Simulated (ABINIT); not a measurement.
# A GW chain in ABINIT: AlAs (F-43m), part 2 of 3

Aim: the G0W0 gap of AlAs (F-43m) on LDA, step by step.

ABINIT 10.8.3; LDA and many-body steps on it, plane waves. Known limits of the many-body steps: not at the basis limit; exchange with frozen shells missing; no spin-orbit coupling; coarse k mesh.

So far. Step 2 (Ground state): The gap is indirect, with the least direct gap 0.48 eV higher.

## (3) Bands along the symmetry lines

Level of this step: DFT, LDA, plane waves, norm-conserving pseudopotentials (ABINIT).

Levels along a band path, at the cheap level, show where the edges lie and whether the meshes to come will hold them.

The input, run.abi:

```
acell 3*1.0 Angstrom
rprim 
  -0.000000000000 2.830400000000 2.830400000000
  2.830400000000 0.000000000000 2.830400000000
  2.830400000000 2.830400000000 0.000000000000
ntypat 2
znucl 13 33
natom 2
typat 1 2
xred 
  0.000000000000 0.000000000000 0.000000000000
  0.250000000000 0.250000000000 0.250000000000
pp_dirpath "pseudos"
pseudos "Al.upf, As.upf"
ecut 34
iscf -2
irdden 1
kptopt 0
nkpt 50
kpt 
  0.00000000 0.00000000 0.00000000
  -0.06250000 -0.06250000 0.00000000
  -0.12500000 -0.12500000 0.00000000
  -0.18750000 -0.18750000 0.00000000
  -0.25000000 -0.25000000 0.00000000
  -0.31250000 -0.31250000 0.00000000
  -0.37500000 -0.37500000 0.00000000
  -0.43750000 -0.43750000 0.00000000
  -0.50000000 -0.50000000 0.00000000
  -0.48437500 -0.48437500 0.03125000
  -0.46875000 -0.46875000 0.06250000
  -0.45312500 -0.45312500 0.09375000
  -0.43750000 -0.43750000 0.12500000
  -0.42187500 -0.42187500 0.15625000
  -0.40625000 -0.40625000 0.18750000
  -0.39062500 -0.39062500 0.21875000
  -0.37500000 -0.37500000 0.25000000
  -0.37500000 0.00000000 0.37500000
  -0.32812500 0.00000000 0.32812500
  -0.28125000 0.00000000 0.28125000
  -0.23437500 0.00000000 0.23437500
  -0.18750000 0.00000000 0.18750000
  -0.14062500 0.00000000 0.14062500
  -0.09375000 0.00000000 0.09375000
  -0.04687500 0.00000000 0.04687500
  0.00000000 0.00000000 0.00000000
  0.00000000 0.00000000 0.06250000
  0.00000000 0.00000000 0.12500000
  0.00000000 0.00000000 0.18750000
  0.00000000 0.00000000 0.25000000
  0.00000000 0.00000000 0.31250000
  0.00000000 0.00000000 0.37500000
  0.00000000 0.00000000 0.43750000
  -0.00000000 -0.00000000 0.50000000
  -0.06250000 -0.03125000 0.46875000
  -0.12500000 -0.06250000 0.43750000
  -0.18750000 -0.09375000 0.40625000
  -0.25000000 -0.12500000 0.37500000
  -0.31250000 -0.15625000 0.34375000
  -0.37500000 -0.18750000 0.31250000
  -0.43750000 -0.21875000 0.28125000
  -0.50000000 -0.25000000 0.25000000
  -0.50000000 -0.28125000 0.21875000
  -0.50000000 -0.31250000 0.18750000
  -0.50000000 -0.34375000 0.15625000
  -0.50000000 -0.37500000 0.12500000
  -0.50000000 -0.40625000 0.09375000
  -0.50000000 -0.43750000 0.06250000
  -0.50000000 -0.46875000 0.03125000
  -0.50000000 -0.50000000 0.00000000
istwfk *1
nband 16
nbdbuf 2
tolwfr 1e-08
nstep 40
prtwf 0
prtvol 0
indata_prefix "in"
outdata_prefix "out"
tmpdata_prefix "tmp"
```

On the command line:

```
OMP_NUM_THREADS=1 mpirun -n 4 abinit run.abi > log
```

Numbers of over 12 decimals in the logs are rounded to 6 here.

The log of the run:

```text
.Version 10.8.3 of ABINIT. v10.8.2 released Aug 2026.

 Symmetries : space group F-4 3 m (#216); Bravais cF (face-center cubic)
[... echo of the input left out ...]
== DATASET  1 ==================================================================
-   mpi_nproc: 4, omp_nthreads: 1 (-1 if OMP is not activated)

--- !DatasetInfo
iteration_state: {dtset: 1, }
dimensions: {natom: 2, nkpt: 50, mband: 16, nsppol: 1, nspinor: 1, nspden: 1, mpw: 2922, }
cutoff_energies: {ecut:  34.0, pawecutdg:  -1.0, }
electrons: {nelect:   1.80000000E+01, charge:   0.00000000E+00, occopt:   1.00000000E+00, tsmear:   1.00000000E-02, }

 Real(R)+Recip(G) space primitive vectors, cartesian coordinates (Bohr,Bohr^-1):
 R(1)=  0.0000000  5.3486808  5.3486808  G(1)= -0.0934810  0.0934810  0.0934810
 R(2)=  5.3486808  0.0000000  5.3486808  G(2)=  0.0934810 -0.0934810  0.0934810
 R(3)=  5.3486808  5.3486808  0.0000000  G(3)=  0.0934810  0.0934810 -0.0934810
 Unit cell volume ucvol=  3.0603426E+02 bohr^3
 Angles (23,13,12)=  6.00000000E+01  6.00000000E+01  6.00000000E+01 degrees

 getcut: wavevector=  0.0000  0.0000  0.0000  ngfft=  40  40  40
         ecut(hartree)=     34.000   => boxcut(ratio)=   2.01462

--- Pseudopotential description ------------------------------------------------
- Al Generated using ONCVPSP code by D. R. Hamann
- 13.00000   3.00000  180309                  znucl, zion, pspdat
12 -1012 2 -1 1854                            pspcod,pspxc,lmax,lloc,mmax
     nproj     2     2     2
  pspatm : epsatm=    0.57439143
         --- l  ekb(1:nproj) -->
             0    5.725870    0.726131
             1    6.190420    0.914022
             2   -4.229503   -0.925599
 pspatm: atomic psp has been read  and splines computed

- As Generated using ONCVPSP code by D. R. Hamann
- 33.00000  15.00000  180309                  znucl, zion, pspdat
12 -1012 2 -1 1326                            pspcod,pspxc,lmax,lloc,mmax
     nproj     2     2     2
  pspatm : epsatm=   28.05037194
         --- l  ekb(1:nproj) -->
[...]
pspatm: atomic psp has been read  and splines computed

--------------------------------------------------------------------------------

================================================================================
 prteigrs : about to open file out_EIG
 Non-SCF case, kpt    1 (  0.00000  0.00000  0.00000), residuals and eigenvalues=
  3.22E-09  6.04E-09  8.55E-09  3.09E-09  7.31E-09  4.17E-09  3.65E-09  5.68E-09
  8.54E-09  5.61E-09  1.56E-09  4.35E-09  8.80E-09  4.19E-09  6.04E-09  8.06E-08
 -1.1354E+00 -1.1354E+00 -1.1354E+00 -1.1350E+00 -1.1350E+00 -3.0167E-01
  1.3630E-01  1.3630E-01  1.3630E-01  2.0372E-01  2.9299E-01  2.9299E-01
  2.9299E-01  4.5370E-01  4.7043E-01  4.7043E-01
 Non-SCF case, kpt    2 ( -0.06250 -0.06250  0.00000), residuals and eigenvalues=
  5.43E-09  1.70E-09  2.46E-09  3.48E-09  9.03E-09  8.42E-09  5.98E-09  2.49E-09
[...]
-1.1353E+00 -1.1352E+00 -1.1352E+00 -1.1349E+00 -1.1348E+00 -2.9978E-01
[...]
3.0116E-01  4.4600E-01  4.6555E-01  4.7299E-01
 Non-SCF case, kpt    3 ( -0.12500 -0.12500  0.00000), residuals and eigenvalues=
[...]
3.2256E-01  4.0723E-01  4.8063E-01  4.9496E-01
[...]
Non-SCF case, kpt   49 ( -0.50000 -0.46875  0.03125), residuals and eigenvalues=
[...]
Non-SCF case, kpt   50 ( -0.50000 -0.50000  0.00000), residuals and eigenvalues=
[...]
-1.1355E+00 -1.1355E+00 -1.1354E+00 -1.1350E+00 -1.1349E+00 -2.3025E-01
 -6.3729E-02  5.6456E-02  5.6456E-02  1.8594E-01  2.1763E-01  5.1103E-01
[...]
--- !ResultsGS
iteration_state: {dtset: 1, }
comment   : Summary of ground state results
lattice_vectors:
- [ -0.0000000,   5.3486808,   5.3486808, ]
- [  5.3486808,   0.0000000,   5.3486808, ]
- [  5.3486808,   5.3486808,   0.0000000, ]
lattice_lengths: [   7.56418,    7.56418,    7.56418, ]
lattice_angles: [ 60.000,  60.000,  60.000, ] # degrees, (23, 13, 12)
lattice_volume:   3.0603426E+02
convergence: {deltae:  0.000E+00, res2:  0.000E+00, residm:  9.986E-09, diffor:  0.000E+00, }
etotal    :  -1.08364152E+02
entropy   :   0.00000000E+00
fermie    :   1.36295806E-01
cartesian_stress_tensor: null
pressure_GPa: null
xred      :
- [  0.0000E+00,   0.0000E+00,   0.0000E+00, Al]
- [  2.5000E-01,   2.5000E-01,   2.5000E-01, As]
cartesian_forces: null
force_length_stats: {min: null, max: null, mean: null, }

 Integrated electronic density in atomic spheres:
 ------------------------------------------------
 Atom  Sphere_radius  Integrated_density
[...]
================================================================================

 ----iterations are completed or convergence reached----

 Mean square residual over all n,k,spin=   52.727E-10; max=  99.863E-10
 reduced coordinates (array xred) for    2 atoms
       0.000000000000      0.000000000000      0.000000000000
       0.250000000000      0.250000000000      0.250000000000

 cartesian coordinates (angstrom) at end:
    1      0.000000     0.000000     0.000000
    2      1.415200     1.415200     1.415200
 length scales=  1.889726125908  1.889726125908  1.889726125908 bohr
              =  1.000000000000  1.000000000000  1.000000000000 angstroms
 prteigrs : about to open file out_EIG
 Eigenvalues (hartree) for nkpt=  50  k points:
 kpt#   1, nband= 16, wtk=  1.00000, kpt=  0.0000  0.0000  0.0000 (reduced coord)
[...]
kpt#   2, nband= 16, wtk=  1.00000, kpt= -0.0625 -0.0625  0.0000 (reduced coord)
[...]
kpt#   3, nband= 16, wtk=  1.00000, kpt= -0.1250 -0.1250  0.0000 (reduced coord)
[...]
kpt#  49, nband= 16, wtk=  1.00000, kpt= -0.5000 -0.4687  0.0313 (reduced coord)
[...]
kpt#  50, nband= 16, wtk=  1.00000, kpt= -0.5000 -0.5000  0.0000 (reduced coord)
  -1.13550   -1.13550   -1.13537   -1.13503   -1.13487   -0.23025   -0.06373    0.05646
   0.05646    0.18594    0.21763    0.51103    0.51103    0.56045    0.60131    0.60369

== END DATASET(S) ==============================================================
================================================================================

 -outvars: echo values of variables after computation  --------
            nband          16
             nkpt          50
          spgroup         216
 [... the other variables as echoed above ...]

 Calculation completed.
```

The job ended after 17 s (4 MPI ranks of Intel Xeon Platinum 8375C at 2.90GHz (Ice Lake), shared host; peak memory 0.31 GiB).

Numbers from this step:

* gap: 1.351 eV
* k of the valence top: 0, 0, 0
* k of the conduction bottom: -0.5, -0.5, 0
* least direct gap: 1.835 eV

The gap is 1.351 eV, as in the run before at this level.

The electronic bands at the labelled points (eV, zero at the top of the highest filled band):

| point | band 6 | band 7 | band 8 | band 9 | band 10 | band 11 | band 12 | band 13 |
| --- | --- | --- | --- | --- | --- | --- | --- | --- |
| Γ | -11.92 | 0.00 | 0.00 | 0.00 | 1.83 | 4.26 | 4.26 | 4.26 |
| halfway | -11.15 | -3.25 | -1.34 | -1.34 | 2.51 | 3.68 | 6.79 | 6.79 |
| X | -9.97 | -5.44 | -2.17 | -2.17 | 1.35 | 2.21 | 10.20 | 10.20 |
| halfway | -9.97 | -5.36 | -2.72 | -2.08 | 1.71 | 2.95 | 9.44 | 9.45 |
| U | -10.00 | -5.19 | -3.43 | -1.80 | 2.16 | 4.90 | 8.12 | 8.20 |
| jump to K | -10.00 | -5.19 | -3.43 | -1.80 | 2.16 | 4.90 | 8.12 | 8.20 |
| halfway | -11.08 | -3.72 | -2.01 | -0.46 | 3.61 | 4.88 | 5.15 | 5.83 |
| Γ | -11.92 | 0.00 | 0.00 | 0.00 | 1.83 | 4.26 | 4.26 | 4.26 |
| halfway | -11.35 | -3.42 | -0.48 | -0.48 | 2.49 | 4.89 | 4.89 | 6.32 |
| L | -10.51 | -5.59 | -0.82 | -0.82 | 2.01 | 4.66 | 4.66 | 7.60 |
| halfway | -10.26 | -5.28 | -2.71 | -1.54 | 3.59 | 4.17 | 6.63 | 7.57 |
| W | -9.94 | -5.10 | -3.19 | -2.84 | 4.26 | 5.57 | 5.62 | 6.00 |
| halfway | -9.96 | -5.29 | -2.70 | -2.55 | 2.42 | 3.33 | 8.04 | 8.77 |
| X | -9.97 | -5.44 | -2.17 | -2.17 | 1.35 | 2.21 | 10.20 | 10.20 |

The electronic bands as a text plot (rows in eV, shown from -8.0 to 6.8 only):

```
    6.5 |    +++           +++              +         ++++ ++
    5.9 |    +              +++++++                  +   +++
    5.3 |  ++                 +++  ++      +        +    +++
    4.6 | +              ++     ++++++  ++++++++++++   ++   +
    4.0 |++  +                     ++++++           ++++++++
    3.4 |  ++ ++        +     +++++                  ++     ++
    2.8 |    ++++++    +   +++     ++    +++        +         ++
    2.2 | +     ++ ++++  ++          +  +   ++++++++         ++ +
    1.6 |+        +++++++             ++                       ++
    0.9 |
    0.3 |
   -0.3 |****                   *************
   -0.9 |    *              ****   ***       ********
   -1.5 |  ** ****        **     ****    **         ***
   -2.1 |    *    ********      *                    * **     ***
   -2.8 |              **     ** **        *          *  ******
   -3.4 |     **         *****              *          *****
   -4.0 |       **              *            **
   -4.6 |         *         ****
   -5.2 |          *********                   **   *************
   -5.8 |                                        ***
   -6.5 |
   -7.1 |
   -7.7 |
         Γ           X  U|K            Γ         L        W     X
```

## (4) Empty states on the mesh, 4×4×4 mesh, 43 bands

The sums over transitions need many empty states on a uniform mesh; this step solves for them.

The input, run.abi:

```
acell 3*1.0 Angstrom
rprim 
  -0.000000000000 2.830400000000 2.830400000000
  2.830400000000 0.000000000000 2.830400000000
  2.830400000000 2.830400000000 0.000000000000
ntypat 2
znucl 13 33
natom 2
typat 1 2
xred 
  0.000000000000 0.000000000000 0.000000000000
  0.250000000000 0.250000000000 0.250000000000
pp_dirpath "pseudos"
pseudos "Al.upf, As.upf"
ecut 34
ngkpt 4 4 4
nshiftk 1
shiftk 0 0 0
kptopt 1
chksymbreak 0
iscf -2
irdden 1
istwfk *1
nband 43
nbdbuf 4
tolwfr 1e-09
nstep 60
prtvol 0
indata_prefix "in"
outdata_prefix "out"
tmpdata_prefix "tmp"
```

The log of the run:

```text
.Version 10.8.3 of ABINIT. v10.8.2 released Aug 2026.

 Symmetries : space group F-4 3 m (#216); Bravais cF (face-center cubic)
[... echo of the input left out ...]
== DATASET  1 ==================================================================
-   mpi_nproc: 4, omp_nthreads: 1 (-1 if OMP is not activated)

--- !DatasetInfo
iteration_state: {dtset: 1, }
dimensions: {natom: 2, nkpt: 8, mband: 43, nsppol: 1, nspinor: 1, nspden: 1, mpw: 2914, }
cutoff_energies: {ecut:  34.0, pawecutdg:  -1.0, }
electrons: {nelect:   1.80000000E+01, charge:   0.00000000E+00, occopt:   1.00000000E+00, tsmear:   1.00000000E-02, }

 Real(R)+Recip(G) space primitive vectors, cartesian coordinates (Bohr,Bohr^-1):
 R(1)=  0.0000000  5.3486808  5.3486808  G(1)= -0.0934810  0.0934810  0.0934810
 R(2)=  5.3486808  0.0000000  5.3486808  G(2)=  0.0934810 -0.0934810  0.0934810
 R(3)=  5.3486808  5.3486808  0.0000000  G(3)=  0.0934810  0.0934810 -0.0934810
 Unit cell volume ucvol=  3.0603426E+02 bohr^3
 Angles (23,13,12)=  6.00000000E+01  6.00000000E+01  6.00000000E+01 degrees

 getcut: wavevector=  0.0000  0.0000  0.0000  ngfft=  40  40  40
         ecut(hartree)=     34.000   => boxcut(ratio)=   2.01462

--- Pseudopotential description ------------------------------------------------
- Al Generated using ONCVPSP code by D. R. Hamann
- 13.00000   3.00000  180309                  znucl, zion, pspdat
12 -1012 2 -1 1854                            pspcod,pspxc,lmax,lloc,mmax
     nproj     2     2     2
  pspatm : epsatm=    0.57439143
         --- l  ekb(1:nproj) -->
             0    5.725870    0.726131
             1    6.190420    0.914022
             2   -4.229503   -0.925599
 pspatm: atomic psp has been read  and splines computed

- As Generated using ONCVPSP code by D. R. Hamann
- 33.00000  15.00000  180309                  znucl, zion, pspdat
12 -1012 2 -1 1326                            pspcod,pspxc,lmax,lloc,mmax
     nproj     2     2     2
  pspatm : epsatm=   28.05037194
         --- l  ekb(1:nproj) -->
[...]
pspatm: atomic psp has been read  and splines computed

--------------------------------------------------------------------------------

================================================================================
 prteigrs : about to open file out_EIG
 Non-SCF case, kpt    1 (  0.00000  0.00000  0.00000), residuals and eigenvalues=
  3.60E-10  4.42E-10  4.77E-10  7.57E-10  7.17E-10  2.20E-10  1.58E-10  4.40E-10
  9.11E-10  8.01E-10  1.42E-10  2.33E-10  4.74E-10  5.35E-10  3.83E-10  8.24E-10
  1.20E-10  3.22E-10  8.52E-10  1.65E-10  2.09E-10  3.71E-10  4.72E-10  4.01E-10
[...]
-1.1354E+00 -1.1354E+00 -1.1354E+00 -1.1350E+00 -1.1350E+00 -3.0167E-01
  1.3630E-01  1.3630E-01  1.3630E-01  2.0372E-01  2.9299E-01  2.9299E-01
  2.9299E-01  4.5370E-01  4.7043E-01  4.7043E-01  5.5365E-01  5.5365E-01
  5.5365E-01  6.7473E-01  1.0027E+00  1.0027E+00  1.0027E+00  1.0785E+00
  1.0785E+00  1.0848E+00  1.0848E+00  1.0848E+00  1.1518E+00  1.1518E+00
  1.1518E+00  1.4412E+00  1.4671E+00  1.4671E+00  1.4671E+00  1.5360E+00
  1.5360E+00  1.6188E+00  1.6188E+00  1.6188E+00  1.6326E+00  1.6327E+00
  1.6399E+00
 prteigrs : prtvol=0 or 1, do not print more k-points.

--- !ResultsGS
iteration_state: {dtset: 1, }
comment   : Summary of ground state results
lattice_vectors:
- [ -0.0000000,   5.3486808,   5.3486808, ]
- [  5.3486808,   0.0000000,   5.3486808, ]
- [  5.3486808,   5.3486808,   0.0000000, ]
lattice_lengths: [   7.56418,    7.56418,    7.56418, ]
lattice_angles: [ 60.000,  60.000,  60.000, ] # degrees, (23, 13, 12)
lattice_volume:   3.0603426E+02
convergence: {deltae:  0.000E+00, res2:  0.000E+00, residm:  9.996E-10, diffor:  0.000E+00, }
etotal    :  -1.08364152E+02
entropy   :   0.00000000E+00
fermie    :   1.36295806E-01
cartesian_stress_tensor: null
pressure_GPa: null
xred      :
- [  0.0000E+00,   0.0000E+00,   0.0000E+00, Al]
- [  2.5000E-01,   2.5000E-01,   2.5000E-01, As]
cartesian_forces: null
force_length_stats: {min: null, max: null, mean: null, }

 Integrated electronic density in atomic spheres:
 ------------------------------------------------
 Atom  Sphere_radius  Integrated_density
[...]
================================================================================

 ----iterations are completed or convergence reached----

 Mean square residual over all n,k,spin=   48.900E-11; max=  99.963E-11
 reduced coordinates (array xred) for    2 atoms
[...]
0.250000000000      0.250000000000      0.250000000000

 cartesian coordinates (angstrom) at end:
    1      0.000000     0.000000     0.000000
    2      1.415200     1.415200     1.415200
 length scales=  1.889726125908  1.889726125908  1.889726125908 bohr
              =  1.000000000000  1.000000000000  1.000000000000 angstroms
 prteigrs : about to open file out_EIG
 Eigenvalues (hartree) for nkpt=   8  k points:
 kpt#   1, nband= 43, wtk=  0.01563, kpt=  0.0000  0.0000  0.0000 (reduced coord)
[...]
1.07847    1.08481    1.08481    1.08481    1.15177    1.15177    1.15177    1.44122
   1.46708    1.46708    1.46708    1.53602    1.53602    1.61876    1.61876    1.61876
   1.63259    1.63268    1.63986
 prteigrs : prtvol=0 or 1, do not print more k-points.

== END DATASET(S) ==============================================================
================================================================================

 -outvars: echo values of variables after computation  --------
            nband          43
             nkpt           8
          spgroup         216
 [... the other variables as echoed above ...]

 Calculation completed.
```

It took 13 s on 4 MPI ranks; peak memory 0.3 GiB.

This step gave:

* gap: 1.351 eV
* k of the valence top: 0, 0, 0
* k of the conduction bottom: 0.5, 0.5, 0
* least direct gap: 1.835 eV
* k points computed: 8
* lowest point of the top converged band, above the valence top: 35.02 eV

On this mesh the gap is 1.351 eV.

(Continued in part 3 of 3.)

[Paths, hosts, dates, memory and timing lines, banners, echoed tables and standing remarks are left out of the program output.]

[Logs are printed without paths, hosts, clocks, repeated set-up lines and the standing remarks that a program may print on its own settings, such as how far it seeks lower states.]

[Runs of the session that timed out or met a known fault of the program may be left out.]

[Hosts, paths, dates, database ids (printed as entryN), source tags and the programs' standing remarks are cut or masked in the printed files.]

[G0W0 gaps are taken among the corrected bands and points alone; a level outside them can change the order at an edge.]

[Where the unnamed code stands beside ABINIT at settings called matched, ABINIT's density can come from a denser mesh and the files from another edition; pairs whose starting gaps differed by over 0.03 eV were left out, so agreement reads better than it is.]
